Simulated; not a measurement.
# The vacancy V_O (site 1) in HfO2 (P2_1/c) at charge −1, part 2 of 2

Aim: the structure, spin and electronic states of V_O (site 1) in HfO2 (P2_1/c) with charge −1. The model is a cell of 96 host atoms with 1 O taken out.

Plane-wave PAW DFT, r2SCAN; relaxation and single points of a defect supercell at fixed charge in a uniform background.

So far: Set-up; Relaxation, r2SCAN.

### Step 2. Relaxation, r2SCAN (continued)

Level of this step: plane-wave PAW DFT, r2SCAN; relaxation of all atoms of a defect supercell at fixed charge in a uniform background; PAW set soft_1.

The steps of the relaxation:

```
step  energy less that of the first step (eV)  largest force component (eV/Å)
   1                                   0.0000                          1.5123
   2                                  -1.5277                          0.9271
   3                                  -1.0128                          3.1949
   4                                  -2.0792                          0.2719
   5                                  -2.1126                          0.1205
   6                                  -2.0955                          0.3226
   7                                  -2.1208                          0.0172
```

Relaxation steps 3, 6 were tried and not accepted.

The atoms that moved most (Å, from the sites as typed, ahead of the random displacement, the mean shift of all atoms taken out):

```
atom      dx      dy      dz  length
Hf73  -0.057  -0.127   0.041   0.145
 O78   0.073   0.024  -0.035   0.085
Hf50  -0.073   0.015  -0.011   0.075
 O92  -0.024  -0.031   0.048   0.062
 O35  -0.036  -0.040   0.023   0.058
 Hf2   0.048   0.033   0.004   0.058
 O53  -0.001  -0.046   0.024   0.052
 O22   0.019   0.029  -0.033   0.048
```

The largest force component ends at 0.0172 eV/Å, within the tolerance of 0.02 eV/Å. The energy fell by 2.12 eV, counted from the randomly displaced start.

The atoms nearest to the centre after the run:

```
atom  distance (Å)
Hf73         1.896
 Hf2         1.999
Hf87         2.111
 O22         2.524
 O90         2.534
 O81         2.755
 O35         2.786
 O11         2.823
 O92         2.826
```

### Step 3. Single point on the relaxed structure

The relaxed structure is kept and the sampling changed to a 2×2×2 shifted mesh. This run also reports how far each state near the gap is spread, and the spin density at the nuclei.

The sampling is now a 2×2×2 shifted mesh.

Contents of qm1_M1.point/input.yaml:

```yaml
crystal:
  checkpoint: "../qm1_M1.relax.run"
  host: checkpoint
total_charge: -1
basis:
  ecutwfc: 500
  xc_grid: 2
hamiltonian:
  xc: r2scan
  pseudopotentials: { kind: paw, paw: { folder: soft_1 } }
kpoints:
  mp_grid: { grid: [2, 2, 2], shift: [0.5, 0.5, 0.5] }
magnetization:
  spin_polarized: true
  initial_magnetization: 1
  spin_locking: { lock_magnetization: hard }
scf:
  occupations: { method: fermi_dirac, width: 0.01 }
  max_iter: 80
output:
  forces: true
  eigenvalues: true
  charged_corrections:
    epsilon: [[5.04, 0.0, 0.14], [0.0, 5.07, 0.0], [0.14, 0.0, 4.75]]
    static_epsilon: [[20.65, 0.0, 1.35], [0.0, 18.84, 0.0], [1.35, 0.0, 15.26]]
    defect_position: [0.534971, 0.583262, 0.422132]
  eigenstates: { localisation: true }
  populations: true
  efg: {}
checkpoint:
  read: "../qm1_M1.relax.run"
  write: "../qm1_M1.point.run"
  compress: false
  write_wavefunctions: false
  write_every: 100000
```

Run with:

```bash
$ dft run input.yaml --threads 10 --pin off --max-ram 37683MiB --backend cuda --events-out ev --progress --plain --runs-dir out
```

Numbers of over 12 decimals in the logs are rounded to 6 here.

The log of the run:

```text
[...]
crystal.checkpoint: the structure is that of <dir>, a `relax` run, at its step 7: its result, under r2scan at a charge of -1 e; 95 atoms read, 0 with a starting moment; crystal.structure_sha256 for this input is
Hf: output.efg is read without spin–orbit coupling, which moves field gradients at and beside such atoms by some per cent and up to a factor of two; PAW files take it under magnetization.noncollinear and magnetization.spin_orbit
[...]
GPU FFT provider: cuFFT
GPU libraries: cuBLAS 13.8.2, cuFFT 12.4.0, cuSOLVER 12.3.4
Crystal: 95 atoms, lattice volume = 1107.655 Å³
Basis set: ecut = 500 eV, 28081 PW (Γ), exchange–correlation on 150×160×160 points (8 copies of the dense FFT grid, shifted against one another)
Bands: 728, of which v1, the nominal top of the filled ones, is band 606 counted from 1 (605 counted from 0)
Symmetry: 1 space group operations
[...]
k-points: 4 of 8 (time reversal used)
[...]
Stability of the state it starts from, as read at its close in the collinear treatment: not read, because the mixer in use, unlike msr1, does not test its closes by its own steps (another_mixer); its run was given moments
Starting moments: Σ|m| = 1 μB on 95 of 95 sites; this step starts from the density that it was given
[...]
GPU buffer pool allocated for 480000 grid points (all kernels)
[...]
SCF iter   7: F=-539479.219674 eV  HF=-539479.219674 eV  |F-HF|=4.19e-9  |Δ(HF+E_count)|=   1.33e-8  Δρ=9.90e-7 (↑9.70e-7 ↓9.90e-7)  dr2=3.95e-8  dr2_τ=3.40e-10  dr2_m=6.95e-10  M=1.000 μB ∫|m|=1.162 μB  ethr=8.26e-12  ⟨swp⟩=4.0  Hψ=20151  notcnv=0
SCF 1 converged in 7 iterations: F = -539479.219674 eV  dr2 = 3.95e-8
[...]
some or all of what a close reads of its open shells is tried by no SCF: some or all of their fillings by name were not asked, since the model of its bands would take too long in so large a cell. [...]
this state was not tested for a lower state beside it, because the mixer in use, unlike msr1, does not test its closes by its own steps (another_mixer; see scf.mixing.algorithm and scf.lower_state_search)
SCF converged after 7 iterations
Magnetization: 1.0000 μB (606.0000 up, 605.0000 down)
Absolute magnetization: 1.1750 μB (∫|ρ↑−ρ↓|, with the PAW one-centre terms)
[...]
Per-site moments (μB) at R_I (Å): [(0.000330597, 0.843742), (0.00240689, 0.840627), (0.00156787, 0.839201), [... 92 left out ...]
Free energy (F): -539479.219674 eV
[...]
Internal energy: -539479.219674 eV  (E = F + TS)
E sigma→0 (E₀):  -539479.219674 eV
Fermi energy:    16.940067 (↑ 16.953232, ↓ 16.302779) eV
[...]
--- Forces (eV/Å), atoms counted from 1 ---
  atom   1  Hf    -0.00117756     0.00237955    -0.00081698
  atom   2  Hf    -0.00944642    -0.01467558    -0.01595506
  [... 8 atoms left out ...]
  atom  11  O     -0.00021077     0.00891495    -0.00154744
  [... 10 atoms left out ...]
  atom  22  O      0.00192084    -0.00493312    -0.00024157
  [... 7 atoms left out ...]
  atom  30  O      0.00463159     0.00230715    -0.00207111
  [... 4 atoms left out ...]
  atom  35  O     -0.00961014    -0.00311889     0.01216018
  [... 37 atoms left out ...]
  atom  73  Hf     0.00380631    -0.00164483     0.00056847
  [... 7 atoms left out ...]
  atom  81  O     -0.01363139     0.00402661     0.00673813
  [... 5 atoms left out ...]
  atom  87  Hf    -0.01366201    -0.00276887     0.01192541
  [... 2 atoms left out ...]
  atom  90  O      0.00988193    -0.00872452     0.00273582
  [... 1 atom left out ...]
  atom  92  O      0.01073714     0.00419663    -0.01322658
  [... 3 atoms left out ...]
  max |Σ_I F_I| component: 7.15e-4 eV/Å
--- PAW observables at the nuclei: V_zz in 10²¹ V/m², potentials from the cell's mean, atoms counted from 1 ---
  [... 2 lines on atoms farther from the defect left out ...]
  atom   2  Hf V_zz =   -23.393670   η = 0.9317   by run symmetry: allowed
            electrostatic potential = -14185.043551 V   contact ρ = 8672076.807297 e/Å³   contact ρ_s (e/Å³): all electrons -1.682549, valence -1.658094
  [... 16 lines on atoms farther from the defect left out ...]
  atom  11  O  V_zz =    +0.987882   η = 0.7571   by run symmetry: allowed
[...]
atom  22  O  V_zz =    +2.263693   η = 0.4159   by run symmetry: allowed
[...]
atom  30  O  V_zz =    +1.188373   η = 0.7353   by run symmetry: allowed
[...]
atom  35  O  V_zz =    -1.128857   η = 0.8825   by run symmetry: allowed
[...]
atom  73  Hf V_zz =   +24.028236   η = 0.6228   by run symmetry: allowed
[...]
atom  81  O  V_zz =    -1.177738   η = 0.8250   by run symmetry: allowed
[...]
atom  87  Hf V_zz =   +16.241350   η = 0.8796   by run symmetry: allowed
[...]
atom  90  O  V_zz =    -1.748604   η = 0.7672   by run symmetry: allowed
[...]
atom  92  O  V_zz =    -1.172424   η = 0.5200   by run symmetry: allowed
[...]
F Makov-Payne    = n/a  (the rows are of the electrons' constant alone; dft place-levels tells what screens the charge)
[...]
--- Band table (eV; the first three rows and the last of 8) ---
[...]
[... further k-points left out ...]
--- Löwdin populations: 95 sites ---
  site symbol       q [e]    m [muB]
     0     Hf     24.5058     0.0014
     1     Hf     24.7231     0.0171
  [... 8 atoms left out ...]
    10      O      6.6792     0.0034
  [... 10 atoms left out ...]
    21      O      6.6639    -0.0002
  [... 7 atoms left out ...]
    29      O      6.7258     0.0003
  [... 4 atoms left out ...]
    34      O      6.6754     0.0022
  [... 37 atoms left out ...]
    72     Hf     24.8808     0.4479
  [... 7 atoms left out ...]
    80      O      6.6634     0.0043
  [... 5 atoms left out ...]
    86     Hf     24.7529     0.0424
  [... 2 atoms left out ...]
    89      O      6.6887     0.0051
  [... 1 atom left out ...]
    91      O      6.6687     0.0132
  [... 3 atoms left out ...]
  spilling = 0.002782 (of n_electrons = 1211.000000)
```

Wall time 27 s (1 × NVIDIA H100 80GB HBM3 with 10 threads of AMD EPYC 7R13 (Zen 3), shared host); peak memory 5.3 GiB.

Reading the cycles: dr2 is the Hartree energy of the density residual (eV), the measure of convergence; HF is the Harris–Foulkes estimate of the energy, which meets the free energy F at convergence.

Under r2SCAN at a 2×2×2 shifted mesh the largest force component on this structure is 0.02 eV/Å.

States next to the filling edge at the first k-point, on the run's own zero (eigenstates.tsv). The participation number counts the atoms that a state is spread over, of 95; bands count from 0.

```
spin  band  energy (eV)  occupation  participation  largest share on  share
down   599       12.058        1.00           41.0               O12   0.05
down   600       12.132        1.00           60.6               O34   0.03
down   601       12.173        1.00           34.1               O59   0.05
down   602       12.298        1.00           18.5               O72   0.09
down   603       12.426        1.00           19.8               O36   0.07
down   604       15.396        1.00            6.4               Hf2   0.24
down   605       17.253        0.00           36.8              Hf73   0.09
down   606       17.293        0.00           62.8              Hf13   0.03
down   607       17.430        0.00           56.0              Hf27   0.05
down   608       17.497        0.00           50.2               Hf2   0.07
down   609       17.632        0.00           52.7               Hf2   0.06
  up   600       12.128        1.00           60.5               O60   0.03
  up   601       12.169        1.00           33.5               O59   0.05
  up   602       12.291        1.00           18.3               O72   0.09
  up   603       12.424        1.00           19.7               O36   0.07
  up   604       15.207        1.00            6.8              Hf73   0.25
  up   605       16.667        1.00            8.7              Hf73   0.30
  up   606       17.272        0.00           67.5              Hf13   0.03
  up   607       17.369        0.00           67.4              Hf15   0.03
  up   608       17.467        0.00           52.5               Hf2   0.07
  up   609       17.602        0.00           54.0               Hf2   0.05
  up   610       17.628        0.00           58.0               Hf2   0.04
```

Under r2SCAN at the first k-point of a 2×2×2 shifted mesh, the highest filled state is spin up, spread over 9 of 95 atoms, and the lowest empty one, 0.59 eV above it, is spin down, spread over 37 of 95 atoms.

Valence electrons by atom (Löwdin), nearest atoms first, with the excess over far atoms of the same element, which can also hold differences between inequivalent host sites (the log counts sites from 0):

```
atom  distance from the centre (Å)  electrons  excess
Hf73                          1.90     24.881   0.374
 Hf2                          2.00     24.723   0.216
Hf87                          2.11     24.753   0.246
 O22                          2.52      6.664  -0.041
 O90                          2.53      6.689  -0.016
 O81                          2.76      6.663  -0.042
 O35                          2.79      6.675  -0.030
 O11                          2.82      6.679  -0.026
```

The largest moments in the atoms' spheres: Hf73 0.13, Hf50 0.04, O78 0.02, Hf76 0.02, O92 0.02, O56 0.01 μB.

Isotropic hyperfine couplings from the contact spin densities (Fermi contact term with core polarisation, no dipolar part), the largest:

```
atom  isotope  distance from the centre (Å)  contact spin density (e/Å³)  A (MHz)
 Hf2    177Hf                          2.00                        -1.68    -45.2
Hf73    177Hf                          1.90                         1.28     34.5
Hf50    177Hf                          3.49                       -0.762    -20.5
Hf75    177Hf                          5.15                        0.603     16.2
 O92      17O                          2.83                        0.173    -15.6
Hf87    177Hf                          2.11                       -0.390    -10.5
Hf86    177Hf                          4.23                        0.328      8.8
Hf76    177Hf                          3.70                       -0.292     -7.8
Hf51    177Hf                          5.78                        0.271      7.3
 O53      17O                          2.98                       0.0684     -6.1
```

From the caveats of place-levels on the r2SCAN run of this state at a 2×2×2 shifted mesh, each cut to its opening words:

- charge −1 (1 μB): flagged: stability check not made

### Step 4. Summary of results

```json
{
  "charge": "−1",
  "total moment": "1.00 μB, locked in the input",
  "energy gained in the first finished relaxation of this state as set up": "2.12 eV, from the randomly displaced start",
  "largest displacement from the ideal sites": "0.15 Å",
  "atoms nearest to the centre": "Hf 1.90, Hf 2.00, Hf 2.11, O 2.52, O 2.53, O 2.76, O 2.79 Å",
  "highest filled state at the first k-point": "spin up, spread over 9 of 95 atoms",
  "lowest empty state at the first k-point": "0.59 eV above it, spin down, spread over 37 of 95 atoms",
  "largest contact hyperfine coupling": "-45 MHz (177Hf, Hf2)"
}
```

What this shows: At charge −1 the cell relaxes by 2.12 eV from its start (a figure that depends in part on that start) in its first finished relaxation; after the last one (r2SCAN) atoms stand up to 0.15 Å from the ideal sites; at the first k-point the highest filled state is spread over 9 of 95 atoms and the lowest empty one lies 0.59 eV above it. place-levels (r2SCAN) holds charge −1 at 1 μB, and puts (0/−1) at 4.58 eV above the valence top, with a gap of 4.60 eV. The energy fell by 2.121 eV from the randomly displaced start; against the sites as typed, Hf73 ends farthest off, by 0.15 Å, once the mean shift is taken out. Against a neutral run at the same places, place-levels reads the difference in charge as narrow (1.32 Å where it is widest against the cell, wide from 1.75 Å); the carrier so read can be that of either run. Limits: r2SCAN makes the gap too small and tends to spread out bound carriers; spin–orbit coupling, which can matter with heavy atoms, is left out.

[Logs are printed without paths, hosts, clocks, repeated set-up lines and the standing remarks that a program may print on its own settings, such as how far it seeks lower states.]

[Hosts, paths, dates, database ids (printed as entryN), source tags and the programs' standing remarks are cut or masked in the printed files.]

[A defect's name tells the site on which it was built; relaxed atoms can leave that site.]

[For some hosts the program warned that the k-mesh of the response run may be too coarse for force constants and the static dielectric constant; such warnings are not shown here.]
